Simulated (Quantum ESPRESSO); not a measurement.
# Angle-resolved view of the (001) face of LiPb (slab Li2Pb3), part 6 of 6

Wanted: the bands by layer, the work function or ionisation potential, and valence spectra of the (001) face of LiPb (slab Li2Pb3).

Quantum ESPRESSO 7.5; DFT, PBEsol, plane waves, ultrasoft GBRV pseudopotentials, scalar-relativistic (the session's first sound run).

So far, work function, upper face (eV): step 4 (planar potential and vacuum level) 4.02; step 8 (with spin–orbit coupling: planar potential) 3.86.

**9. With spin–orbit coupling**

Level of this step: DFT, PBEsol, plane waves, norm-conserving PseudoDojo pseudopotentials, with spin-orbit coupling (Quantum ESPRESSO).

The bands are solved at chosen points on the fixed potential.

The input, bands.in:

```
&control
  calculation = 'bands'
  prefix = 'pes'
  outdir = './tmp'
  pseudo_dir = './pp'
  verbosity = 'high'
/
&system
  ibrav = 0
  nat = 5
  ntyp = 2
  ecutwfc = 74.0
  ecutrho = 296.0
  occupations = 'smearing'
  nbnd = 66
  smearing = 'fd'
  degauss = 0.00367
  noncolin = .true.
  lspinorb = .true.
/
&electrons
  conv_thr = 3e-08
  mixing_beta = 0.3
  electron_maxstep = 120
  mixing_mode = 'local-TF'
  diago_full_acc = .true.
/
ATOMIC_SPECIES
Pb 207.2000 Pb.upf
Li 6.9400 Li.upf
CELL_PARAMETERS angstrom
 3.541842850 0.000000000 0.000000000
 0.000000000 3.541842850 0.000000000
 0.000000000 0.000000000 21.083687330
ATOMIC_POSITIONS crystal
Pb 1.000000000 1.000000000 0.658668790
Li 0.500000000 0.500000000 0.575603860
Pb 1.000000000 1.000000000 0.500000000
Li 0.500000000 0.500000000 0.424396140
Pb 1.000000000 1.000000000 0.341331210
K_POINTS crystal
61
 0.50000000 0.50000000 0.00000000 1
 0.47500000 0.47500000 0.00000000 1
 0.45000000 0.45000000 0.00000000 1
 0.42500000 0.42500000 0.00000000 1
 0.40000000 0.40000000 0.00000000 1
 0.37500000 0.37500000 0.00000000 1
 ! [... 53 more points ...]
 0.50000000 0.47500000 0.00000000 1
 0.50000000 0.50000000 0.00000000 1
```

Started as:

```console
$ OMP_NUM_THREADS=1 mpirun -n 4 pw.x -nk 4 -in bands.in > bands.out
```

What it wrote:

```text
[banner, memory and clock lines left out]
Program PWSCF v.7.5 starts

          URL

     Atomic positions and unit cell read from directory:
     ./tmp/pes.save/

     Message from routine setup:
     using ibrav=0 with symmetry is DISCOURAGED, use correct ibrav instead

     G-vector sticks info

     bravais-lattice index     =            0
     lattice parameter (alat)  =       6.6931  a.u.
     unit-cell volume          =    1784.8501 (a.u.)^3
     number of atoms/cell      =            5
     number of atomic types    =            2
     number of electrons       =        48.00
     number of Kohn-Sham states=           66
     kinetic-energy cutoff     =      74.0000  Ry
     charge density cutoff     =     296.0000  Ry
     Exchange-correlation= PBESOL
                           (   1   4  10   8   0   0   0)
     Non magnetic calculation with spin-orbit

     celldm(1)=   6.693113  celldm(2)=   0.000000  celldm(3)=   0.000000
     celldm(4)=   0.000000  celldm(5)=   0.000000  celldm(6)=   0.000000

     crystal axes: (cart. coord. in units of alat)
               a(1) = (   1.000000   0.000000   0.000000 )
               a(2) = (   0.000000   1.000000   0.000000 )
               a(3) = (   0.000000   0.000000   5.952745 )

     reciprocal axes: (cart. coord. in units 2 pi/alat)
               b(1) = (  1.000000  0.000000  0.000000 )
               b(2) = (  0.000000  1.000000  0.000000 )
               b(3) = (  0.000000  0.000000  0.167990 )

     PseudoPot. # 1 for Pb read from file:
     ./pp/Pb.upf
     Pseudo is Norm-conserving + core correction, Zval = 14.0
     Generated using ONCVPSP code by D. R. Hamann
     Using radial grid of 1760 points, 10 beta functions with:
                l(1) =   0
                l(2) =   0
                l(3) =   1
                l(4) =   1
                l(5) =   1
                l(6) =   1
                l(7) =   2
                l(8) =   2
                l(9) =   2
               l(10) =   2

     PseudoPot. # 2 for Li read from file:
     ./pp/Li.upf
     Pseudo is Norm-conserving, Zval =  3.0
     Generated using ONCVPSP code by D. R. Hamann
     Using radial grid of 1944 points,  6 beta functions with:
                l(1) =   0
                l(2) =   0
                l(3) =   1
                l(4) =   1
                l(5) =   1
                l(6) =   1

     atomic species   valence    mass     pseudopotential
     Pb               14.00   207.20000     Pb( 1.00)
     Li                3.00     6.94000     Li( 1.00)

     16 Sym. Ops., with inversion, found

                                    s                        frac. trans.

      isym =  1     identity

 cryst.   s( 1) = (     1          0          0      )
                  (     0          1          0      )
                  (     0          0          1      )

 cart.    s( 1) = (  1.0000000  0.0000000  0.0000000 )
                  (  0.0000000  1.0000000  0.0000000 )
                  (  0.0000000  0.0000000  1.0000000 )

      isym =  2     180 deg rotation - cart. axis [0,0,1]

 cryst.   s( 2) = (    -1          0          0      )
                  (     0         -1          0      )
                  (     0          0          1      )

 cart.    s( 2) = ( -1.0000000  0.0000000  0.0000000 )
                  (  0.0000000 -1.0000000  0.0000000 )
                  (  0.0000000  0.0000000  1.0000000 )

      isym =  3     180 deg rotation - cart. axis [0,1,0]

 cryst.   s( 3) = (    -1          0          0      )
                  (     0          1          0      )
                  (     0          0         -1      )

 cart.    s( 3) = ( -1.0000000  0.0000000  0.0000000 )
                  (  0.0000000  1.0000000  0.0000000 )
                  (  0.0000000  0.0000000 -1.0000000 )

      isym =  4     180 deg rotation - cart. axis [1,0,0]

 cryst.   s( 4) = (     1          0          0      )
                  (     0         -1          0      )
                  (     0          0         -1      )

 cart.    s( 4) = (  1.0000000  0.0000000  0.0000000 )
                  (  0.0000000 -1.0000000  0.0000000 )
                  (  0.0000000  0.0000000 -1.0000000 )

      isym =  5     180 deg rotation - cart. axis [1,1,0]

 cryst.   s( 5) = (     0          1          0      )
[...]
cart.    s( 5) = (  0.0000000  1.0000000  0.0000000 )
[...]
isym =  6     180 deg rotation - cart. axis [1,-1,0]

 cryst.   s( 6) = (     0         -1          0      )
[...]
cart.    s( 6) = (  0.0000000 -1.0000000  0.0000000 )
[...]
isym =  7      90 deg rotation - cart. axis [0,0,-1]

 cryst.   s( 7) = (     0         -1          0      )
[...]
cart.    s( 7) = (  0.0000000  1.0000000  0.0000000 )
[...]
isym =  8      90 deg rotation - cart. axis [0,0,1]

 cryst.   s( 8) = (     0          1          0      )
[...]
cart.    s( 8) = (  0.0000000 -1.0000000  0.0000000 )
[...]
isym =  9     inversion

 cryst.   s( 9) = (    -1          0          0      )
[...]
cart.    s( 9) = ( -1.0000000  0.0000000  0.0000000 )
[...]
isym = 10     inv. 180 deg rotation - cart. axis [0,0,1]

 cryst.   s(10) = (     1          0          0      )
[...]
cart.    s(10) = (  1.0000000  0.0000000  0.0000000 )
[...]
isym = 11     inv. 180 deg rotation - cart. axis [0,1,0]

 cryst.   s(11) = (     1          0          0      )
[...]
cart.    s(11) = (  1.0000000  0.0000000  0.0000000 )
[...]
isym = 12     inv. 180 deg rotation - cart. axis [1,0,0]

 cryst.   s(12) = (    -1          0          0      )
[...]
cart.    s(12) = ( -1.0000000  0.0000000  0.0000000 )
[...]
isym = 13     inv. 180 deg rotation - cart. axis [1,1,0]

 cryst.   s(13) = (     0         -1          0      )
[...]
cart.    s(13) = (  0.0000000 -1.0000000  0.0000000 )
[...]
isym = 14     inv. 180 deg rotation - cart. axis [1,-1,0]

 cryst.   s(14) = (     0          1          0      )
[...]
cart.    s(14) = (  0.0000000  1.0000000  0.0000000 )
[...]
isym = 15     inv.  90 deg rotation - cart. axis [0,0,-1]

 cryst.   s(15) = (     0          1          0      )
                  (    -1          0          0      )
                  (     0          0         -1      )

 cart.    s(15) = (  0.0000000 -1.0000000  0.0000000 )
[...]
k(    3) = (   0.4500000   0.4500000   0.0000000), wk =   0.0163934
        k(    4) = (   0.4250000   0.4250000   0.0000000), wk =   0.0163934
        k(    5) = (   0.4000000   0.4000000   0.0000000), wk =   0.0163934
        k(    6) = (   0.3750000   0.3750000   0.0000000), wk =   0.0163934
        k(    7) = (   0.3500000   0.3500000   0.0000000), wk =   0.0163934
        k(    8) = (   0.3250000   0.3250000   0.0000000), wk =   0.0163934
        k(    9) = (   0.3000000   0.3000000   0.0000000), wk =   0.0163934
        k(   10) = (   0.2750000   0.2750000   0.0000000), wk =   0.0163934
        k(   11) = (   0.2500000   0.2500000   0.0000000), wk =   0.0163934
        k(   12) = (   0.2250000   0.2250000   0.0000000), wk =   0.0163934
        k(   13) = (   0.2000000   0.2000000   0.0000000), wk =   0.0163934
        k(   14) = (   0.1750000   0.1750000   0.0000000), wk =   0.0163934
        k(   15) = (   0.1500000   0.1500000   0.0000000), wk =   0.0163934
        k(   16) = (   0.1250000   0.1250000   0.0000000), wk =   0.0163934
[...]
cryst. coord.
[...]
k(   54) = (   0.5000000   0.3250000   0.0000000), wk =   0.0163934
        k(   55) = (   0.5000000   0.3500000   0.0000000), wk =   0.0163934
        k(   56) = (   0.5000000   0.3750000   0.0000000), wk =   0.0163934
        k(   57) = (   0.5000000   0.4000000   0.0000000), wk =   0.0163934
        k(   58) = (   0.5000000   0.4250000   0.0000000), wk =   0.0163934
        k(   59) = (   0.5000000   0.4500000   0.0000000), wk =   0.0163934
        k(   60) = (   0.5000000   0.4750000   0.0000000), wk =   0.0163934
        k(   61) = (   0.5000000   0.5000000   0.0000000), wk =   0.0163934

     Dense  grid:   153435 G-vectors     FFT dimensions: (  40,  40, 225)

     Dynamical RAM for                 wfc:      38.65 MB

     Dynamical RAM for     wfc (w. buffer):      38.65 MB

     Dynamical RAM for           str. fact:       4.68 MB

     Dynamical RAM for           local pot:       0.00 MB

     Dynamical RAM for          nlocal pot:      38.06 MB

     Dynamical RAM for                qrad:       7.23 MB

     Dynamical RAM for          rho,v,vnew:      61.05 MB

     Dynamical RAM for           G-vectors:       9.95 MB

     Dynamical RAM for          h,s,v(r/c):       0.80 MB

     Dynamical RAM for          <psi|beta>:       0.26 MB

     Dynamical RAM for                 psi:      77.29 MB

     Dynamical RAM for                hpsi:      77.29 MB

     Dynamical RAM for      wfcinit/wfcrot:      58.07 MB

     The potential is recalculated from file :
     ./tmp/pes.save/charge-density

     Starting wfcs are   62 randomized atomic wfcs +    4 random wfcs

     Band Structure Calculation
     Davidson diagonalization with overlap

     Computing kpt #:     1  of    16 on this pool

     Computing kpt #:     2  of    16 on this pool

     Computing kpt #:     3  of    16 on this pool

     Computing kpt #:     4  of    16 on this pool

     Computing kpt #:     5  of    16 on this pool

     Computing kpt #:     6  of    16 on this pool

     Computing kpt #:     7  of    16 on this pool

     Computing kpt #:     8  of    16 on this pool

     Computing kpt #:     9  of    16 on this pool

     Computing kpt #:    10  of    16 on this pool

     Computing kpt #:    11  of    16 on this pool

     Computing kpt #:    12  of    16 on this pool

     Computing kpt #:    13  of    16 on this pool

     Computing kpt #:    14  of    16 on this pool

     Computing kpt #:    15  of    16 on this pool

     Computing kpt #:    16  of    16 on this pool

     ethr =  6.25E-11,  avg # of iterations = 40.3

     End of band structure calculation

          k = 0.5000 0.5000 0.0000 ( 19176 PWs)   bands (ev):

   -44.0983 -44.0983 -44.0962 -44.0962 -16.2325 -16.2325 -16.2108 -16.2108
   -16.1552 -16.1552 -16.1545 -16.1545 -16.1062 -16.1062 -16.1059 -16.1059
   -13.7529 -13.7529 -13.6764 -13.6764 -13.6294 -13.6294 -13.6235 -13.6235
   -13.5592 -13.5592 -13.5405 -13.5405 -13.5054 -13.5054 -13.4483 -13.4483
   -13.4453 -13.4453  -5.3783  -5.3783  -4.5699  -4.5699  -3.7774  -3.7774
    -1.3013  -1.3013  -0.4324  -0.4324  -0.1181  -0.1181   0.4080   0.4080
     0.9188   0.9188   1.9588   1.9588   2.4066   2.4066   4.1755   4.1755
     4.4568   4.4568   5.1847   5.1847   5.2396   5.2396   5.8621   5.8621
     6.0447   6.0447

          k = 0.4750 0.4750 0.0000 ( 19143 PWs)   bands (ev):

   -44.0983 -44.0983 -44.0962 -44.0962 -16.2325 -16.2325 -16.2110 -16.2110
   -16.1552 -16.1552 -16.1545 -16.1545 -16.1067 -16.1067 -16.1059 -16.1059
   -13.7520 -13.7520 -13.6766 -13.6766 -13.6286 -13.6286 -13.6230 -13.6230
   -13.5595 -13.5595 -13.5416 -13.5416 -13.5058 -13.5058 -13.4497 -13.4497
   -13.4467 -13.4467  -5.4154  -5.4154  -4.6025  -4.6025  -3.8098  -3.8098
    -1.2737  -1.2737  -0.4069  -0.4069  -0.0966  -0.0966   0.4166   0.4166
     0.9374   0.9374   1.9651   1.9651   2.3711   2.3711   4.2233   4.2233
     4.4259   4.4259   5.2193   5.2193   5.3033   5.3033   5.8890   5.8890
     6.0845   6.0845

          k = 0.4500 0.4500 0.0000 ( 19149 PWs)   bands (ev):

[...]
6.2153   6.2153

          k = 0.4250 0.4250 0.0000 ( 19177 PWs)   bands (ev):

[...]
6.4272   6.4272

          k = 0.4000 0.4000 0.0000 ( 19191 PWs)   bands (ev):

[...]
6.5776   6.5776

          k = 0.3750 0.3750 0.0000 ( 19213 PWs)   bands (ev):

[...]
6.6790   6.6790

          k = 0.3500 0.3500 0.0000 ( 19199 PWs)   bands (ev):

[...]
7.1362   7.1362

          k = 0.3250 0.3250 0.0000 ( 19209 PWs)   bands (ev):

[...]
7.5386   7.5386

          k = 0.3000 0.3000 0.0000 ( 19185 PWs)   bands (ev):

[...]
7.4984   7.4984

          k = 0.2750 0.2750 0.0000 ( 19203 PWs)   bands (ev):

[...]
7.5450   7.5450

          k = 0.2500 0.2500 0.0000 ( 19181 PWs)   bands (ev):

[...]
7.9176   7.9176

          k = 0.2250 0.2250 0.0000 ( 19157 PWs)   bands (ev):

[...]
7.9196   7.9196

          k = 0.2000 0.2000 0.0000 ( 19125 PWs)   bands (ev):

[...]
7.7938   7.7938

          k = 0.1750 0.1750 0.0000 ( 19131 PWs)   bands (ev):

[...]
8.0855   8.0855

          k = 0.1500 0.1500 0.0000 ( 19143 PWs)   bands (ev):

[...]
8.4187   8.4187

          k = 0.1250 0.1250 0.0000 ( 19131 PWs)   bands (ev):

[...]
8.7590   8.7590

[...]
7.9159   7.9159

          k = 0.5000 0.1500 0.0000 ( 19232 PWs)   bands (ev):

[...]
7.9291   7.9291

          k = 0.5000 0.1750 0.0000 ( 19220 PWs)   bands (ev):

[...]
7.8889   7.8889

          k = 0.5000 0.2000 0.0000 ( 19226 PWs)   bands (ev):

[...]
7.7318   7.7318

          k = 0.5000 0.2250 0.0000 ( 19226 PWs)   bands (ev):

[...]
7.4893   7.4893

          k = 0.5000 0.2500 0.0000 ( 19218 PWs)   bands (ev):

[...]
7.2406   7.2406

          k = 0.5000 0.2750 0.0000 ( 19208 PWs)   bands (ev):

[...]
7.1317   7.1317

          k = 0.5000 0.3000 0.0000 ( 19212 PWs)   bands (ev):

   -44.0987 -44.0987 -44.0966 -44.0966 -16.2347 -16.2347 -16.2144 -16.2144
   -16.1566 -16.1566 -16.1547 -16.1547 -16.1130 -16.1130 -16.1103 -16.1103
   -13.7283 -13.7283 -13.6847 -13.6847 -13.6131 -13.6131 -13.6089 -13.6089
   -13.5714 -13.5714 -13.5672 -13.5672 -13.5183 -13.5183 -13.4815 -13.4815
   -13.4751 -13.4751  -6.1642  -6.1642  -5.2854  -5.2854  -4.4802  -4.4802
    -1.4162  -1.4162  -0.3025  -0.3025   0.0553   0.0553   1.0572   1.0572
     1.2870   1.2870   2.3033   2.3033   3.3927   3.3927   3.8166   3.8166
     5.3589   5.3589   5.4858   5.4858   6.2733   6.2733   6.6903   6.6903
     6.8787   6.8787

          k = 0.5000 0.3250 0.0000 ( 19200 PWs)   bands (ev):

[... further rows ...]
```

The job ended after 6.4 min (4 MPI ranks of Intel Xeon Platinum 8488C (Sapphire Rapids), shared host; 26 min of CPU time).

The electronic bands at the labelled points (eV, zero at the Fermi level; # counts the bands kept):

```csv
point,#5,#6,#7,#8,#9,#10,#11,#12
M,-2.10,-2.10,-1.57,-1.57,-1.06,-1.06,-0.02,-0.02
halfway,-0.64,-0.64,-0.50,-0.50,0.37,0.37,0.64,0.64
Γ,0.74,0.74,2.02,2.02,2.71,2.71,2.85,2.85
halfway,-0.91,-0.91,-0.07,-0.07,0.23,0.23,1.85,1.85
X,-2.81,-2.81,-1.76,-1.76,0.58,0.58,2.99,2.99
halfway,-2.15,-2.15,-1.01,-1.01,-0.08,-0.08,0.89,0.89
M,-2.10,-2.10,-1.57,-1.57,-1.06,-1.06,-0.02,-0.02
```

Of the bands kept, 8 cross the Fermi level on this path (spinor bands, one electron each).

**10. What came out**

```json
{
  "work function": "4.02 eV",
  "states held at the top": "-0.87 eV at Γ (47 % on each face); -1.32 eV at M (49 % on each face); -2.76 eV at X (50 % on each face)"
}
```

**Reading.** The Fermi level of the (001) face of LiPb (slab Li2Pb3) lies 4.02 eV below the vacuum. 3 levels of weight over 0.3 between −3.0 and 2.6 eV at the labelled points keep to the outer layers (over 36 % in the top region, under 6 % in the middle), as surface states do (in so thin a slab a quantum-well level with a node in the middle can look the same); of these the nearest to the zero is at -0.87 eV (Γ). At 21.2 eV the valence spectrum has its highest listed peaks within 10.8 eV at 0.7 eV (Pb 6p) and 1.9 eV (Pb 6p). At 1486.7 eV the valence spectrum has its highest listed peaks within 13 eV at 0.8 eV (Pb 6p), 1.8 eV (Pb 6p) and 8.0 eV (Pb 6s), and the deeper Pb 5d line at 16.6 eV is higher still (without the spin–orbit splitting that a measurement shows). The shell named is the one with most of the intensity, cross sections included, not always the one with most states there. Semilocal functionals put filled localised shells such as Pb 5d too near the top of the filled states. Small or evenly spaced maxima in the DOS and spectra can be ripples of the k-mesh or the slab's few quantum-well levels. The slab's own atoms span 6.7 Å, so bulk bands appear as a few quantum-well levels, and states of the two faces can mix.

[Logs are printed without paths, hosts, clocks, repeated set-up lines and the standing remarks that a program may print on its own settings, such as how far it seeks lower states.]

[Hosts, paths, dates, database ids (printed as entryN), source tags and the programs' standing remarks are cut or masked in the printed files.]

[Maps of the electrostatic potential energy from the unnamed code leave out the sawtooth potential of an applied field or a dipole correction, so their vacuum need not be flat; work functions include it.]
